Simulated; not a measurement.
# CoTe2 (Mattagamite): Coulomb interactions for a low-energy model

Aim: the screened on-site interactions of Co in CoTe2 (Mattagamite), for one or more choices of the target bands.

Main program and level: unnamed code; PBEsol, without spin polarisation; plane waves, no spin–orbit coupling.

This account leaves out most program logs.

The database entry behind the starting cell is an old determination (1938), so it need not match the best structure at ambient conditions.

**1. The structure**

It takes space group Pnnm (No. 58, orthorhombic). Conventional cell: a = 5.301 Å, b = 6.298 Å, c = 3.882 Å, α = 90.00°, β = 90.00°, γ = 90.00°. Nearest to Co lie 6 Te at 2.55 to 2.60 Å. Te has 3 Co at 2.55 to 2.60 Å and 1 Te at 2.92 Å nearest. Farther neighbours and most contacts between anions are not listed.

**2. Ground state and band groups**

Constrained RPA removes the screening that the model will treat itself, so the target bands must be set apart from the rest. This run gives the bands on the mesh of the screening.

Input file input.yaml:

```yaml
crystal:
  lattice:
    - [5.301, 0.0, 0.0]
    - [0.0, 6.298, 0.0]
    - [0.0, 0.0, 3.882]
  atoms:
    - { symbol: Co, position: [0.0, 0.0, 0.0] }
    - { symbol: Co, position: [0.5, 0.5, 0.5] }
    - { symbol: Te, position: [0.22, 0.36, 0.0] }
    - { symbol: Te, position: [0.28, 0.86, 0.5] }
    - { symbol: Te, position: [0.78, 0.64, 0.0] }
    - { symbol: Te, position: [0.72, 0.14, 0.5] }
kpoints:
  mp_grid: { grid: [3, 3, 4] }
hamiltonian:
  xc: pbesol
scf:
  occupations: { method: fermi_dirac, width: 0.1 }
  n_extra_bands: 24
output:
  eigenvalues: true
  hubbard:
    sites: [{ species: Co, l: d }, { species: Te, l: p }]
    band_weights: true
  write_density: true
  write_potential: true
  elf: true
  volumetric_format: npy
magnetization:
  spin_polarized: false
```

Started as:

```console
> dft run input.yaml --threads 4 --pin off --max-ram 8192MiB --backend cpu --events-out ev --progress --plain --runs-dir out
```

Wall time 2.9 s (4 threads of Arm Neoverse V1, shared host); peak memory 0.54 GiB; 10 s of CPU time.

Groups of bands that stay apart from their neighbours at every point of the mesh, lie near the Fermi energy and have the count of the wanted orbitals are tried as targets.

Valence density in the ab plane at fractional z = 0.000, with atoms of Co and Te within 0.2 Å of it. It is the smooth field of the valence electrons, not physical close to the nuclei.

Values in e/Å³, 17 rows by 15 columns, each cell a mean:
```
24  8  1  0  0  0  0  0  0  0  0  0  0  3 14
 3  1  0  0  0  0  0  0  0  0  0  0  0  1  2
 0  0  0  0  0  0  0  0  0  0  0  0  0  0  0
 0  0  0  0  0  0  0  0  0  0  1  1  1  1  0
 0  0  0  0  0  0  0  0  0  1  2  6  6  2  1
 0  0  0  0  0  0  0  0  0  1  5 13 13  5  1
 0  0  0  0  0  0  0  0  0  1  5 12 11  5  1
 0  0  0  0  0  0  0  0  0  0  1  4  3  1  1
 0  1  1  1  1  1  0  0  0  0  0  1  1  0  0
 0  1  5  9  6  1  0  0  0  0  0  0  0  0  0
 0  2  9 16 11  3  1  0  0  0  0  0  0  0  0
 0  1  6 11  7  2  0  0  0  0  0  0  0  0  0
 0  1  2  3  2  1  0  0  0  0  0  0  0  0  0
 0  0  1  1  0  0  0  0  0  0  0  0  0  0  0
 1  1  0  0  0  0  0  0  0  0  0  0  0  0  1
10  4  1  0  0  0  0  0  0  0  0  0  0  2  7
42 12  2  0  0  0  0  0  0  0  0  0  1  4 24
```
Columns run along a (5.3 Å), rows up along b (6.3 Å). Atoms in or near the plane, at fractional coordinates: Co at (0.00, 0.00), Te at (0.22, 0.36), Te at (0.78, 0.64).

ELF in the ab plane at fractional z = 0.000, with atoms of Co and Te within 0.2 Å of it. It is the smooth field of the valence electrons, not physical close to the nuclei.

Ten even steps from '0' (0.03) to '9' (0.96), each cell a mean:
```
952111000011137
321111000123212
111110001355542
321100002444455
420000014431135
420000024410014
532221124410024
654443213442245
654344322344456
541014431133344
430003431000113
541003431000013
554334420000013
345554310001112
113443100011112
631221000011125
972110000011149
```
Columns run along a (5.3 Å), rows up along b (6.3 Å). Atoms in or near the plane, at fractional coordinates: Co at (0.00, 0.00), Te at (0.22, 0.36), Te at (0.78, 0.64).

**3. Target: d shell with ligand p, bands v17 to c5 (loose bound)**

With the ligand bands in the model the orbitals are more compact and transitions between ligand and shell no longer screen. The screening is solved for all empty bands at once, to a loose bound.

input.yaml, the sections that differ from step 2:

```yaml
output:
  eigenvalues: true
  crpa:
    kmesh: [3, 3, 4]
    target_bands: [v17, c5]
    projections: [{ species: Co, l: d }, { species: Te, l: p }]
    accuracy: low
# crystal, kpoints, hamiltonian, scf, magnetization: as in step 2
```

Elapsed: 18 min, on 4 threads; peak memory 1.4 GiB.

On average 44 % of these bands' weight lies on the d shell and 49 % on ligand p.

crpa.toml, one line in 2:

```text
format = "dft-crpa/5"
gauge = "projected_orbitals"
channels = "unpolarised"
n_wann = 22
coulomb_singularity = "probe_charge" # how the value at q + G = 0 is made
n_bands_solved = 113 # n_bands and the guard bands above it
ecut_chi_ev = 136.0 # of the sum over states
n_g_chi_max = 472 # of the sum over states
window_electrons = 33.99999999999998
head_ev = 0.6505195118204992 # what the value at q + G = 0 adds to the screened u_ev, u_prime_ev and u_bar_ev
accuracy = "low"
relative_bound_asked = 0.05 # of a bounded pair's interaction with itself less a negative term about q + G = 0
atom_cut_share = 0.017188803806885502 # the most of relative_bound that the cut of the atoms' weakest response takes off q + G = 0
solved_q = [0, 1, 2, 4, 5, 6, 7, 12, 13, 14, 15, 16, 17, 18, 19, 20, 21, 22, 23] # counted from 0 in that order: the transfers that were solved themselves
omitted_band_gap_ev = 24.040717913964983 # the levels above the bands read over the highest of their spin channel that holds electrons, at the least
dielectric_floor = 0.969047463328061 # under the dielectric matrices' eigenvalues off q + G = 0
[[shells]]
l = "d"
wannier_functions = [1, 2, 3, 4, 5] # counted from 1, as the tensor files' indices are

u_ev = 6.384801458840805
j_ev = 0.6321572899172548
[shells.screened_half_width]
u_prime_ev = 0.22089949863328587

v_ev = 23.0654396814438
j_ev = 0.7847980366059335
[[shells]]
l = "d"
wannier_functions = [6, 7, 8, 9, 10] # counted from 1, as the tensor files' indices are

u_ev = 6.3848014589273285
j_ev = 0.6321572899243073
[shells.screened_half_width]
u_prime_ev = 0.22089949895404723

v_ev = 23.06543968156783
j_ev = 0.7847980366131656
[[shells]]
l = "p"
wannier_functions = [11, 12, 13] # counted from 1, as the tensor files' indices are

u_ev = 3.508953246440933
j_ev = 0.3330736211776059
[shells.screened_half_width]
u_prime_ev = 0.051274089776504474

v_ev = 9.601859126356711
j_ev = 0.5498332284694181
[[shells]]
l = "p"
wannier_functions = [14, 15, 16] # counted from 1, as the tensor files' indices are

u_ev = 3.5089532464449635
j_ev = 0.3330736211849494
[shells.screened_half_width]
u_prime_ev = 0.05127408974604541

v_ev = 9.601859126385747
j_ev = 0.5498332284714796
[[shells]]
l = "p"
wannier_functions = [17, 18, 19] # counted from 1, as the tensor files' indices are

u_ev = 3.5089532464407447
j_ev = 0.3330736211777588
[shells.screened_half_width]
u_prime_ev = 0.051274089775938454

v_ev = 9.601859126356707
j_ev = 0.5498332284694181
[[shells]]
l = "p"
wannier_functions = [20, 21, 22] # counted from 1, as the tensor files' indices are

u_ev = 3.50895324644492
j_ev = 0.33307362118520756
[shells.screened_half_width]
u_prime_ev = 0.0512740897455512

v_ev = 9.601859126385746
j_ev = 0.5498332284714795
```

```
shell  U (eV)  U′ (eV)  J (eV)  bare U (eV)  bare J (eV)
Co1 d    6.38     5.12    0.63        23.07         0.78
Co2 d    6.38     5.12    0.63        23.07         0.78
Te3 p    3.51     2.84    0.33         9.60         0.55
Te4 p    3.51     2.84    0.33         9.60         0.55
Te5 p    3.51     2.84    0.33         9.60         0.55
Te6 p    3.51     2.84    0.33         9.60         0.55
```

**4. Target: d shell with ligand p, bands v17 to c5 (sum over bands, screening cutoff 68 eV, 40 empty bands)**

With the ligand bands in the model the orbitals are more compact and transitions between ligand and shell no longer screen. The screening is summed over a limited number of empty bands, which is cheaper and leaves a tail out.

Edit input.yaml of step 3 so:

```diff
@@ -25,3 +25,5 @@
     projections: [{ species: Co, l: d }, { species: Te, l: p }]
-    accuracy: low
+    accuracy: sum_over_states
+    n_empty_bands: 40
+    ecut_chi: 68
 magnetization:
```

It took 3.1 min on 4 threads; peak memory 1 GiB; 12 min of CPU time.

On average 44 % of these bands' weight lies on the d shell and 49 % on ligand p.

crpa.toml, one line in 2:

```text
format = "dft-crpa/5"
gauge = "projected_orbitals"
channels = "unpolarised"
n_wann = 22
coulomb_singularity = "probe_charge" # how the value at q + G = 0 is made
n_bands_solved = 94 # n_bands and the guard bands above it
ecut_chi_ev = 68.0 # of the sum over states
n_g_chi_max = 175 # of the sum over states
window_electrons = 33.99999999999999
head_ev = 0.6672087140965935 # what the value at q + G = 0 adds to the screened u_ev, u_prime_ev and u_bar_ev
accuracy = "sum_over_states" # no bound
[[shells]]
l = "d"
wannier_functions = [1, 2, 3, 4, 5] # counted from 1, as the tensor files' indices are

u_ev = 6.906445051669652
j_ev = 0.678693967641202
[shells.bare]
v_prime_ev = 21.496941501874925

site = 1 # counted from 0, as a deck's `site` is
label = "3D" # of the pseudo-atomic shell
mr = [1, 2, 3, 4, 5] # each function's real harmonic by wannier90's number, 1 to 2l+1, in the order of wannier_functions
[shells.screened]
u_prime_ev = 5.550686885828521

v_ev = 23.065439683370315
j_ev = 0.7847980366911975
[[shells]]
l = "p"
wannier_functions = [11, 12, 13] # counted from 1, as the tensor files' indices are

u_ev = 3.704343268364466
j_ev = 0.3818589266244434
[shells.bare]
v_prime_ev = 8.504267935165513

site = 3 # counted from 0, as a deck's `site` is
label = "5P" # of the pseudo-atomic shell
mr = [1, 2, 3] # each function's real harmonic by wannier90's number, 1 to 2l+1, in the order of wannier_functions
[shells.screened]
u_prime_ev = 2.9383931468592315

v_ev = 9.601859126372036
j_ev = 0.5498332284766199
[[shells]]
l = "p"
wannier_functions = [17, 18, 19] # counted from 1, as the tensor files' indices are

u_ev = 3.7043432683644664
j_ev = 0.3818589266244432
[shells.bare]
v_prime_ev = 8.504267935165513

site = 5 # counted from 0, as a deck's `site` is
label = "5P" # of the pseudo-atomic shell
mr = [1, 2, 3] # each function's real harmonic by wannier90's number, 1 to 2l+1, in the order of wannier_functions
[shells.screened]
u_prime_ev = 2.938393146859229

v_ev = 9.601859126372036
j_ev = 0.54983322847662
```

```
shell  U (eV)  U′ (eV)  J (eV)  bare U (eV)  bare J (eV)
Co1 d    6.91     5.55    0.68        23.07         0.78
Co2 d    6.91     5.55    0.68        23.07         0.78
Te3 p    3.70     2.94    0.38         9.60         0.55
Te4 p    3.70     2.94    0.38         9.60         0.55
Te5 p    3.70     2.94    0.38         9.60         0.55
Te6 p    3.70     2.94    0.38         9.60         0.55
```

**5. Target: tried as d shell with ligand p, bands v17 to c5 (loose bound, smooth pair densities)**

This window is tried by its count of bands; whether the orbitals span it shows in the run. The screening is solved for all empty bands at once, to a loose bound. Pair densities without the part inside the atoms miss short-range charge.

Edit input.yaml of step 4 so:

```diff
@@ -25,5 +25,4 @@
     projections: [{ species: Co, l: d }, { species: Te, l: p }]
-    accuracy: sum_over_states
-    n_empty_bands: 40
-    ecut_chi: 68
+    accuracy: low
+    pair_densities: pseudo
 magnetization:
```

It took 25 min on 4 threads; peak memory 1.4 GiB.

The run was stopped unfinished when the time set aside for it ran out, so what it printed is not taken as a result.

**6. All models together**

```
               target                                                settings  U(Co) (eV)  J (eV)  U over bare U  CPU time
d shell with ligand p                                             loose bound        6.38    0.63           0.28    71 min
d shell with ligand p  sum over bands, screening cutoff 68 eV, 40 empty bands        6.91    0.68           0.30    12 min
```

**7. What came out**

```yaml
u_co_d_shell_with_ligand_p: 6.38 eV
j_co_d_shell_with_ligand_p: 0.632 eV
```

In words: For Co in CoTe2 (Mattagamite) the d shell with ligand p model has U = 6.38 eV and J = 0.63 eV. In the d shell with ligand p model screening cuts U from 23.1 to 6.38 eV, while J keeps 81 % of its bare value, since exchange moves no net charge and is hard to screen. The plain sum over bands gives 6.91 eV, +8 % from the bounded value, at 0.17 times its CPU time. The open shell is treated without spin polarisation, as is usual for a model's starting point; a magnetic state would screen otherwise. The values are static and belong to projected orbitals on a coarse mesh, with which they are not converged; they are not the U of linear response.

[Logs and program files are shortened in this print: banners, set-up blocks, solver, clock and traceback lines can be left out without a mark of their own.]

[Logs are printed without paths, hosts, clocks, repeated set-up lines and the standing remarks that a program may print on its own settings, such as how far it seeks lower states.]

[Hosts, paths, dates, database ids (printed as entryN), source tags and the programs' standing remarks are cut or masked in the printed files.]

[Where a cell is said to come from a database of computed structures, the database is the Materials Project.]
